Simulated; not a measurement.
# V_B (+1) in a 64-atom cell of BP (F-43m), part 2 of 2

How does the lattice of BP (F-43m) respond to V_B at charge +1, and which states lie at the filling edge? The model is a cell of 64 host atoms with 1 B taken out.

Plane-wave PAW DFT, r2SCAN; relaxation and single points of a defect supercell at fixed charge in a uniform background.

So far: The starting structure; Relaxation, r2SCAN.

## Step 3: Single point

Level of this step: plane-wave PAW DFT, r2SCAN; single point of a charged defect supercell on the structure relaxed with r2SCAN; PAW set soft_1.

Defect states can disperse in a cell of this size, so the energy is taken again at a 2×2×2 shifted mesh, on the relaxed structure. This run also reports how far each state near the gap is spread, and the spin density at the nuclei.

The sampling is now a 2×2×2 shifted mesh.

qp1_M2.point/input.yaml

```yaml
crystal:
  checkpoint: "../qp1_M2.relax.run"
  host: checkpoint
total_charge: 1
basis:
  ecutwfc: 500
  xc_grid: 2
hamiltonian:
  xc: r2scan
  pseudopotentials: { kind: paw, paw: { folder: soft_1 } }
kpoints:
  mp_grid: { grid: [2, 2, 2], shift: [0.5, 0.5, 0.5] }
magnetization:
  spin_polarized: true
  initial_magnetization: 2
  spin_locking: { lock_magnetization: hard }
scf:
  occupations: { method: fermi_dirac, width: 0.01 }
  max_iter: 100
output:
  forces: true
  eigenvalues: true
  charged_corrections:
    epsilon: 9.31
    static_epsilon: 9.42
    defect_position: [0.5, 0.5, 0.5]
  eigenstates: { localisation: true }
  populations: true
  efg: {}
checkpoint:
  read: "../qp1_M2.relax.run"
  write: "../qp1_M2.point.run"
  compress: false
  write_wavefunctions: false
  write_every: 100000
```

Launch:

```sh
dft run input.yaml --threads 4 --pin off --max-ram 7536MiB --backend cpu --events-out ev --progress --plain --runs-dir out
```

Numbers of over 12 decimals in the logs are rounded to 6 here.

Output:

```text
[...]
crystal.checkpoint: the structure is that of <dir>, a `relax` run, at its step 9: its result, under r2scan at a charge of 1 e; 63 atoms read, 0 with a starting moment; crystal.structure_sha256 for this input is
[...]
Crystal: 63 atoms, lattice volume = 746.819 Å³
Basis set: ecut = 500 eV, 18949 PW (Γ), exchange–correlation on 144×144×144 points (8 copies of the dense FFT grid, shifted against one another)
Bands: 190, of which v1, the nominal top of the filled ones, is band 126 counted from 1 (125 counted from 0)
Symmetry: 1 space group operations
[...]
k-points: 4 of 8 (time reversal used)
[...]
Stability of the state it starts from, as read at its close in the collinear treatment: not read, because the mixer in use, unlike msr1, does not test its closes by its own steps (another_mixer); its run was given moments
Starting moments: Σ|m| = 2 μB on 63 of 63 sites; this step starts from the density that it was given
[...]
SCF iter   1: F=—  HF=-29182.138712 eV  |F-HF|=—  |Δ(HF+E_count)|=         —  Δρ=2.05e-3 (↑2.05e-3 ↓1.76e-3)  dr2=9.59e-2  dr2_τ=4.04e-4  dr2_m=6.42e-3  M=2.000 μB ∫|m|=2.270 μB  β_m=1.20  ethr=3.82e-5  ⟨swp⟩=5.8  Hψ=11748  notcnv=0
[...]
spin=Collinear: Kerker preconditioning applied to the charge; magnetization (m = ρ↑ − ρ↓) channel mixes plain (no charge-response kernel on spin).
SCF iter   2: F=—  HF=-29182.170572 eV  |F-HF|=—  |Δ(HF+E_count)|=   3.19e-2  Δρ=1.40e-3 (↑1.40e-3 ↓1.31e-3)  dr2=6.43e-2  dr2_τ=7.52e-5  dr2_m=9.31e-4  M=2.000 μB ∫|m|=2.277 μB  β_m=1.20  ethr=3.81e-5  ⟨swp⟩=3.1  Hψ=3318  notcnv=0  κ⁻¹=1.0e0(r=1)
[...]
SCF iter  14: F=-29182.178531 eV  HF=-29182.178531 eV  |F-HF|=1.82e-10  |Δ(HF+E_count)|=   1.52e-8  Δρ=5.91e-7 (↑5.91e-7 ↓5.85e-7)  dr2=1.03e-8  dr2_τ=4.81e-11  dr2_m=3.97e-10  M=2.000 μB ∫|m|=2.306 μB  ethr=1.66e-11  ⟨swp⟩=4.8  Hψ=4076  notcnv=0
SCF 1 converged in 14 iterations: F = -29182.178531 eV  dr2 = 1.03e-8
[...]
this state was not tested for a lower state beside it, because the mixer in use, unlike msr1, does not test its closes by its own steps (another_mixer; see scf.mixing.algorithm and scf.lower_state_search)
SCF converged after 14 iterations
Magnetization: 2.0000 μB (127.0000 up, 125.0000 down)
Absolute magnetization: 2.3131 μB (∫|ρ↑−ρ↓|, with the PAW one-centre terms)
[...]
Per-site moments (μB) at R_I (Å): [(-0.000257457, 0.809275), (-0.00195031, 0.807282), (-0.00265312, 0.806732), [... 60 left out ...]
Free energy (F): -29182.178531 eV
[...]
Internal energy: -29182.173919 eV  (E = F + TS)
E sigma→0 (E₀):  -29182.176225 eV
Entropy (-TS):   -0.004612 eV (-0.073 meV/atom)
Fermi energy:    9.085984 (↑ 9.151082, ↓ 8.720984) eV
[...]
--- Forces (eV/Å), atoms counted from 1 ---
  atom   1  B      0.00273891     0.00082316    -0.01418854
  atom   2  B      0.01396055     0.02033956    -0.03000606
  [... 13 atoms left out ...]
  atom  16  P      0.15828407     0.15471521     0.11553932
  [... 2 atoms left out ...]
  atom  19  B      0.02950537     0.03588347     0.11974631
  [... 3 atoms left out ...]
  atom  23  P      0.13325158     0.07481467    -0.12547419
  [... 4 atoms left out ...]
  atom  28  B     -0.05950150    -0.10631040    -0.08764337
  [... 9 atoms left out ...]
  atom  38  P      0.09933856     0.11034925     0.10148213
  [... 3 atoms left out ...]
  atom  42  B     -0.13203888    -0.01812787    -0.01384965
  [... 1 atom left out ...]
  atom  44  B     -0.03184424    -0.09380252    -0.02618125
  [... 5 atoms left out ...]
  atom  50  B     -0.14593626    -0.07246578    -0.09755280
  [... 6 atoms left out ...]
  atom  57  B      0.05067215     0.03515920    -0.01514924
  [... 2 atoms left out ...]
  atom  60  P     -0.17146940    -0.11517164     0.03237212
  [... 3 atoms left out ...]
  max |Σ_I F_I| component: 1.58e-3 eV/Å
--- PAW observables at the nuclei: V_zz in 10²¹ V/m², potentials from the cell's mean, atoms counted from 1 ---
  [... 30 lines on atoms farther from the defect left out ...]
  atom  16  P  V_zz =    +4.315332   η = 0.1888   by run symmetry: allowed
            electrostatic potential = -1494.924268 V   contact ρ = 16087.787356 e/Å³   contact ρ_s (e/Å³): all electrons +2.288725, valence +2.149933
  [... 4 lines on atoms farther from the defect left out ...]
  atom  19  B  V_zz =    +0.336669   η = 0.1958   by run symmetry: allowed
[...]
atom  23  P  V_zz =    +7.309489   η = 0.0526   by run symmetry: allowed
[...]
atom  28  B  V_zz =    +0.435371   η = 0.2326   by run symmetry: allowed
[...]
atom  38  P  V_zz =    +3.561975   η = 0.1681   by run symmetry: allowed
[...]
atom  42  B  V_zz =    +0.380262   η = 0.4300   by run symmetry: allowed
[...]
atom  44  B  V_zz =    +0.329059   η = 0.3908   by run symmetry: allowed
[...]
atom  50  B  V_zz =    +0.466171   η = 0.3037   by run symmetry: allowed
[...]
atom  57  B  V_zz =    +0.229132   η = 0.1590   by run symmetry: allowed
[...]
atom  60  P  V_zz =    +4.393835   η = 0.0543   by run symmetry: allowed
[...]
--- Charged-cell corrections in eV (Makov–Payne, q = +1.000 e, ε = 9.310 of the electrons, 9.420 with the ions) ---
[...]
E_corr1          = +0.241846  (monopole, q²α_M/2εL)
  F Makov-Payne    = n/a  (the rows are of the electrons' constant alone; dft place-levels tells what screens the charge)
[...]
--- Band table (eV; the first three rows and the last of 8) ---
[...]
[... further k-points left out ...]
--- Löwdin populations: 63 sites ---
  site symbol       q [e]    m [muB]
     0      B      3.6241    -0.0008
     1      B      3.6282    -0.0038
  [... 13 atoms left out ...]
    15      P      4.4742     0.4247
  [... 2 atoms left out ...]
    18      B      3.6196     0.0029
  [... 3 atoms left out ...]
    22      P      4.4226     0.1843
  [... 4 atoms left out ...]
    27      B      3.6095     0.0035
  [... 9 atoms left out ...]
    37      P      4.4827     0.4888
  [... 3 atoms left out ...]
    41      B      3.6042    -0.0064
  [... 1 atom left out ...]
    43      B      3.6076    -0.0063
  [... 5 atoms left out ...]
    49      B      3.6062     0.0016
  [... 6 atoms left out ...]
    56      B      3.6219     0.0013
  [... 2 atoms left out ...]
    59      P      4.4513     0.4681
  [... 3 atoms left out ...]
  spilling = 0.008291 (of n_electrons = 252.000000)
```

The job ended after 71 s (4 threads of Intel Xeon 6975P-C (Granite Rapids), shared host; peak memory 4.1 GiB; 4.4 min of CPU time).

Under r2SCAN at a 2×2×2 shifted mesh the largest force component on this structure is 0.23 eV/Å, so it isn't at rest in these settings.

From eigenstates.tsv, first k-point; energies on the run's zero. The participation number counts the atoms that a state is spread over, of 63; bands count from 0.

```
spin  band  energy (eV)  occupation  participation  largest share on  share
down   119        7.606        1.00           36.6               P23   0.09
down   120        7.662        1.00           44.3                B1   0.06
down   121        7.674        1.00           45.7                B1   0.06
down   122        7.869        1.00           54.6                B9   0.02
down   123        8.363        1.00           53.5               B41   0.03
down   124        8.369        1.00           54.1               B25   0.03
down   125        9.234        0.00            5.5               P60   0.41
down   126        9.764        0.00           10.6               P23   0.24
down   127        9.873        0.00            8.4               P38   0.28
down   128       11.057        0.00           60.5               B43   0.02
down   129       11.060        0.00           60.7               B52   0.02
  up   121        7.625        1.00           42.5                B1   0.06
  up   122        7.853        1.00           54.7               B17   0.02
  up   123        8.236        1.00           45.9               P38   0.06
  up   124        8.273        1.00           47.4               P23   0.06
  up   125        8.411        1.00            6.5               P60   0.37
  up   126        9.115        0.97           14.7               P38   0.18
  up   127        9.313        0.00           12.5               P23   0.24
  up   128       11.030        0.00           61.0               B26   0.02
  up   129       11.032        0.00           60.8               B43   0.02
  up   130       11.112        0.00           59.6                P5   0.03
  up   131       11.558        0.00           61.5               P60   0.02
```

Löwdin populations of the atoms near the centre, and their excess over far atoms of the same element, which can also hold differences between inequivalent host sites (the log counts sites from 0):

```
atom  distance from the centre (Å)  electrons  excess
 P16                          2.01      4.474   0.197
 P23                          2.02      4.423   0.145
 P38                          2.02      4.483   0.205
 P60                          2.06      4.451   0.174
 B50                          3.18      3.606  -0.019
 B28                          3.18      3.610  -0.016
 B42                          3.18      3.604  -0.021
 B44                          3.20      3.608  -0.018
```

The largest moments in the atoms' spheres: P38 0.16, P60 0.16, P16 0.14, P23 0.07, B17 0.02, B33 0.02 μB.

Isotropic hyperfine couplings from the contact spin densities (Fermi contact term with core polarisation, no dipolar part), the largest:

```
atom  isotope  distance from the centre (Å)  contact spin density (e/Å³)  A (MHz)
 P38      31P                          2.02                         2.53    339.9
 P16      31P                          2.01                         2.29    307.1
 P60      31P                          2.06                         2.17    291.9
 P23      31P                          2.02                         1.23    165.3
 P61      31P                          4.95                        0.330     44.3
 P63      31P                          4.95                        0.329     44.2
 P37      31P                          4.95                        0.324     43.5
 P40      31P                          4.96                        0.317     42.5
 P62      31P                          4.95                        0.311     41.7
 P39      31P                          4.94                        0.302     40.6
```

From the caveats of place-levels on the r2SCAN run of this state at a 2×2×2 shifted mesh, each cut to its opening words:

- charge +1 (2 μB): it parts from the run at its places by a charge that spreads by about 1.9 Å along one vector (1.6 Å or more is wide), by the spins about the atoms, where the [...]
- charge +1 (2 μB): the host's ions (past the first shell or, of a walk that freed a part, those that it held) aren't shown at rest: they stand up to 0.044 Å off their sites, 2.08 [...]
- charge +1 (2 μB): its moments are held at its close (magnetization.spin_locking), by a field of 0.060 eV a Bohr magneton, and its energy and levels are of the state that this [...]
- charge +1 (2 μB): flagged: stability check not made

## Step 4: Summary of results

- charge: +1
- total moment: 2.00 μB, locked in the input
- energy over the lowest state of this charge, uncorrected: 0.14 eV
- energy gained in the first finished relaxation of this state as set up: 1.76 eV, from the randomly displaced start
- largest displacement from the ideal sites: 0.10 Å
- atoms nearest to the centre: P 2.01, P 2.02, P 2.02, P 2.06, B 3.18, B 3.18, B 3.18, B 3.20, B 3.20, B 3.21, B 3.21, B 3.21, B 3.21, B 3.21 Å
- correction by place-levels, image charge and alignment (r2SCAN): -0.03 eV
- states at the filling edge: filled in part

In words: At charge +1 the cell relaxes by 1.76 eV from its start (a figure that depends in part on that start) in its first finished relaxation; after the last one (r2SCAN) atoms stand up to 0.10 Å from the ideal sites. place-levels (r2SCAN) holds charge +1 at 0 μB (lowest) and 2 μB (0.17 eV over the lowest), and puts (+1/0) at 0.08 eV above the valence top, with a gap of 1.37 eV. Another run of this charge, with another spin or start, lies 0.14 eV lower under r2SCAN at a 2×2×2 shifted mesh, a margin that sampling or further relaxation can turn. The energy fell by 1.764 eV from the randomly displaced start; against the sites as typed, P60 ends farthest off, by 0.10 Å, once the mean shift is taken out. Under r2SCAN at a 2×2×2 shifted mesh, some levels at the filling edge are filled in part, under a smearing of 0.01 eV. Limits: r2SCAN makes the gap too small and tends to spread out bound carriers; force components of up to 0.23 eV/Å remain in a run at the final settings.

[Logs are printed without paths, hosts, clocks, repeated set-up lines and the standing remarks that a program may print on its own settings, such as how far it seeks lower states.]

[Hosts, paths, dates, database ids (printed as entryN), source tags and the programs' standing remarks are cut or masked in the printed files.]

[A defect's name tells the site on which it was built; relaxed atoms can leave that site.]

[For some hosts the program warned that the k-mesh of the response run may be too coarse for force constants and the static dielectric constant; such warnings are not shown here.]
